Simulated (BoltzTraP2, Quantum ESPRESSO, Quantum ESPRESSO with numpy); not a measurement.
# C (Diamond): band edges, effective masses and transport, part 4 of 4

How do electrons and holes move in C (Diamond)? Find the band edges, their curvature and the transport coefficients against doping.

Quantum ESPRESSO 7.5; DFT PBE, scalar-relativistic, plane waves, PseudoDojo norm-conserving pseudopotentials.

So far. Step 3 (Ground state): At this level the gap is 4.21 eV on the k-mesh of the self-consistent run, which can miss the band edges. Step 7 (Effective masses): The refined gap is 4.184 eV, 22 meV under the value on the ground-state mesh, which misses an extremum. The valence top is threefold here, which spin–orbit coupling would split.

## 8. Transport from the interpolated bands

Boltzmann transport with one relaxation time: doping only moves the chemical potential, and τ drops out of the Seebeck and Hall coefficients.

This step: DFT PBE, scalar-relativistic, plane waves, PseudoDojo norm-conserving pseudopotentials (Quantum ESPRESSO with numpy post-processing).

This step gave:

* hole density-of-states mass at 300 K: 1.03 m_e, all valleys
* electron density-of-states mass at 300 K: 1.64 m_e, all valleys; rough where light
* gap used: 4.184 eV

Rigid bands, constant relaxation time; rows that the mesh does not resolve are left out; x, y and z agree. Transport, by row, the first 40 of 47 rows:

```
T (K)  doping (cm^-3, + holes)  mu - E_VBM (eV)  S x (uV/K)  sigma/tau x (1/(Ω m s))  kappa_e/tau x (W/(m K s))  S² sigma/tau x (W/(m K² s))  R_H, B along z (cm³/C)  Lorenz number (1e-8 V²/K²)  conductivity mass (m_e)  minority/majority carriers  mean S with tau ~ 1/DOS (uV/K)
  300                 -1.00e21            4.389       -52.9                  6.47e19                    4.53e14                      1.81e11                -0.00535                        2.33                    0.435                    4.90e-76                           -34.4
  300                 -3.00e20            4.274        -106                  2.00e19                    1.29e14                      2.25e11                 -0.0179                        2.15                    0.423                    1.40e-73                           -74.4
  300                 -3.00e19            4.174      -270.8                  2.07e18                    1.19e13                      1.52e11                  -0.179                        1.91                    0.408                    6.50e-71                          -225.9
  300                 -1.00e19            4.143      -362.4                  6.93e17                    3.91e12                      9.10e10                  -0.537                        1.88                    0.407                    6.70e-70                          -316.1
  300                 -3.00e18            4.111        -465                  2.08e17                    1.17e12                      4.50e10                   -1.79                        1.87                    0.406                    7.70e-69                          -418.2
  300                 -1.00e18            4.082      -559.4                  6.94e16                    3.89e11                      2.17e10                   -5.38                        1.87                    0.406                    7.10e-68                          -512.4
  300                 -1.00e17            4.022      -757.7                  6.94e15                    3.89e10                       3.99e9                   -53.8                        1.87                    0.406                    7.10e-66                          -710.6
  300                  1.00e17            0.144       713.1                  6.36e15                    4.33e10                       3.23e9                    68.5                        2.27                    0.443                    7.10e-66                           629.5
  300                  1.00e18           0.0842       515.1                  6.36e16                    4.33e11                      1.69e10                    6.85                        2.27                    0.443                    7.00e-68                           431.4
  300                  3.00e18           0.0551       421.5                  1.91e17                    1.30e12                      3.39e10                    2.28                        2.27                    0.443                    7.60e-69                           337.4
  300                  1.00e19           0.0217       321.4                  6.36e17                    4.35e12                      6.57e10                   0.682                        2.28                    0.443                    6.30e-70                           236.4
  300                  3.00e19          -0.0125         237                  1.89e18                    1.30e13                      1.06e11                   0.226                        2.29                    0.446                    5.60e-71                           151.1
  300                  1.00e20          -0.0592       160.8                  6.12e18                    4.05e13                      1.58e11                  0.0671                        2.21                    0.461                    2.70e-72                            89.6
  300                  3.00e20          -0.1202        97.8                  1.79e19                    1.12e14                      1.71e11                  0.0212                        2.08                    0.472                    8.60e-74                            75.8
  300                  1.00e21          -0.2599        40.6                  5.83e19                    4.12e14                      9.60e10                 0.00549                        2.35                    0.483                    1.20e-76                            27.1
  600                 -1.00e21            4.379       -99.6                  6.44e19                    8.31e14                      6.38e11                -0.00532                        2.15                    0.438                    1.60e-38                           -68.3
  600                 -3.00e20            4.249      -176.9                  1.97e19                    2.36e14                      6.18e11                 -0.0178                        1.99                    0.428                    6.30e-37                          -136.1
  600                 -1.00e20            4.172      -261.8                  6.65e18                    7.66e13                      4.56e11                 -0.0536                        1.92                    0.424                    8.50e-36                          -216.2
  600                 -3.00e19            4.102      -361.8                  2.00e18                    2.27e13                      2.62e11                  -0.179                        1.89                    0.422                    1.10e-34                          -314.2
  600                 -1.00e19            4.043      -455.3                  6.69e17                    7.54e12                      1.39e11                  -0.536                        1.88                    0.421                    1.00e-33                          -407.1
  600                 -3.00e18             3.98      -558.7                  2.01e17                    2.26e12                      6.27e10                   -1.79                        1.87                    0.421                    1.20e-32                          -510.3
  600                 -1.00e18            3.923      -653.2                  6.70e16                    7.53e11                      2.86e10                   -5.36                        1.87                    0.421                    1.00e-31                          -604.8
  600                 -1.00e17            3.804      -851.6                  6.70e15                    7.53e10                       4.86e9                   -53.6                        1.87                    0.421                    1.00e-29                          -803.1
  600                  1.00e17           0.3534         826                  6.08e15                    6.92e10                       4.15e9                    64.3                         1.9                    0.464                    1.00e-29                           752.1
  600                  1.00e18           0.2342       627.6                  6.08e16                    6.92e11                      2.39e10                    6.43                         1.9                    0.464                    1.00e-31                           553.9
  600                  3.00e18           0.1771       533.2                  1.82e17                    2.08e12                      5.18e10                    2.14                         1.9                    0.464                    1.20e-32                           459.8
  600                  1.00e19           0.1138       430.3                  6.07e17                    6.90e12                      1.12e11                   0.641                         1.9                    0.464                    1.00e-33                           358.1
  600                  3.00e19            0.054       337.8                  1.82e18                    2.06e13                      2.07e11                   0.213                        1.89                    0.466                    1.10e-34                             269
  600                  1.00e20          -0.0183       240.4                  6.00e18                    6.76e13                      3.47e11                  0.0629                        1.88                    0.469                    7.90e-36                           183.1
  600                  3.00e20          -0.1014         157                  1.78e19                    2.03e14                      4.38e11                  0.0201                         1.9                    0.475                    5.30e-37                           121.7
  600                  1.00e21           -0.253        78.1                  5.77e19                    7.46e14                      3.52e11                 0.00551                        2.15                    0.488                    8.40e-39                            54.8
  900                 -1.00e21             4.36      -136.8                  6.37e19                    1.16e15                      1.19e12                -0.00529                        2.03                    0.442                    7.30e-26                           -98.2
  900                 -3.00e20             4.21      -224.6                  1.94e19                    3.36e14                      9.81e11                 -0.0178                        1.92                    0.435                    1.70e-24                          -179.6
  900                 -1.00e20            4.108      -313.9                  6.53e18                    1.10e14                      6.43e11                 -0.0533                        1.88                    0.432                    1.90e-23                          -266.2
  900                 -3.00e19            4.009      -415.6                  1.96e18                    3.29e13                      3.39e11                  -0.178                        1.86                     0.43                    2.30e-22                          -366.8
  900                 -1.00e19            3.922      -509.7                  6.55e17                    1.09e13                      1.70e11                  -0.534                        1.86                     0.43                    2.10e-21                          -460.6
  900                 -3.00e18            3.828      -613.3                  1.97e17                    3.28e12                      7.39e10                   -1.78                        1.85                     0.43                    2.30e-20                            -564
  900                 -1.00e18            3.743      -707.9                  6.56e16                    1.09e12                      3.28e10                   -5.34                        1.85                     0.43                    2.10e-19                          -658.6
  900                 -1.00e17            3.564      -906.3                  6.56e15                    1.09e11                       5.38e9                   -53.4                        1.85                     0.43                    2.10e-17                          -856.9
  900                  1.00e17           0.5856       878.9                  5.93e15                    9.44e10                       4.58e9                      61                        1.77                    0.475                    2.10e-17                           821.1
```

Mean of the diagonal. Table of Seebeck coefficient by p-type doping:

```
p-type doping (cm^-3)  300 K (μV/K)  600 K (μV/K)  900 K (μV/K)
               1.0e17           713           826           879
               1.0e18           515           628           680
               3.0e18           422           533           586
               1.0e19           321           430           482
               3.0e19           237           338           389
               1.0e20           161           240           287
               3.0e20          97.8           157           198
               1.0e21          40.6          78.1           111
```

Table of density of states by energy, zero at the valence-band maximum; read off at these points:

```csv
energy (eV),density of states (states/eV/cell)
-1.500,0.206
-1.460,0.246
-1.250,0.183
-1.000,0.160
-0.750,0.137
-0.500,0.105
-0.250,0.0628
0.000,0.004
0.250,0
0.500,0
0.750,0
1.000,0
1.250,0
1.500,0
1.750,0
2.000,0
2.250,0
2.500,0
2.750,0
3.000,0
3.250,0
3.500,0
3.750,0
4.000,0
4.250,0.0433
4.500,0.1
4.750,0.161
5.000,0.245
5.250,0.307
5.500,0.361
```

Settings: bands on 24×24×24 points, 2526 star functions (5 a point), sums on 120×120×120; no shift of the gap.

The thermal density-of-states mass of electrons, 1.6 mₑ, agrees with 1.7 mₑ from the curvature and the valley count.

## 9. Outcome

| Item | Value |
| --- | --- |
| gap | 4.184 eV, indirect |
| valence-band maximum | Γ |
| conduction-band minimum | Γ–X at 0.72 |
| electron masses (mₑ) | 0.291, 0.291, 1.64 |
| electron valleys | 6 |
| hole masses along [100], from the top branch down (mₑ) | 0.514, 0.295, 0.295 |
| hole masses along [111], from the top branch down (mₑ) | 0.69, 0.69, 0.172 |
| Seebeck coefficient at 300 K, n-type 1e19 cm⁻³ (x, y, z) | -362, -362, -362 µV/K |
| Seebeck coefficient at 300 K, p-type 1e19 cm⁻³ (x, y, z) | 321, 321, 321 µV/K |

C (Diamond) has an indirect gap of 4.18 eV at this level, from Γ to Γ–X at 0.72, with conductivity masses of 0.4 mₑ (from the curvature) for electrons and 0.44 mₑ (thermal average) for holes. The conduction valley is strongly anisotropic: its heaviest mass is 5.6 times its lightest. The valence top is 3-fold degenerate, so holes have several branches whose masses depend on direction. Between 1e17 and 1e18 cm⁻³ the Seebeck coefficient of holes falls by 198 µV/K, the (k/e) ln 10 = 198 µV/K a decade of a non-degenerate gas. At 300 K and 1e18 cm⁻³ the holes give a Lorenz number of 2.27e-8 V²/K², against 1.86e-8 for one parabolic band: non-parabolic or further bands raise it, and so does an edge that the interpolation resolves poorly, so the value is rough. Semilocal functionals usually give gaps that are too small, and light masses that are too light along with them. Without spin–orbit coupling the valence top is threefold; the coupling would split off one band and change the heavy-hole masses.

Wall times in the study that this comes from, which may hold more runs than are used here (Quantum ESPRESSO's pw.x, PBE, C, 2 atoms, cutoff 82 Ry), all on 8 MPI ranks of Arm Neoverse V2, shared host:

| run | k-mesh | dense mesh | runs | wall time |
| --- | --- | --- | --- | --- |
| SCF | 8×8×8 | – | 1 | 0.96 s |
| SCF | 12×12×12 | – | 1 | 1.5 s |
| states at fixed density | 24×24×24 | 24×24×24 | 1 | 3.7 s |
| bands at fixed density | – | – | 3 | 0.88 to 1.8 s each |

Each time is that of one step. Some steps read the files of earlier runs, which need not all be listed here.

[Launcher and loader lines and one remark on files are left out of these logs.]

[Logs are printed without paths, hosts, clocks, repeated set-up lines and the standing remarks that a program may print on its own settings, such as how far it seeks lower states.]

[Hosts, paths, dates, database ids (printed as entryN), source tags and the programs' standing remarks are cut or masked in the printed files.]
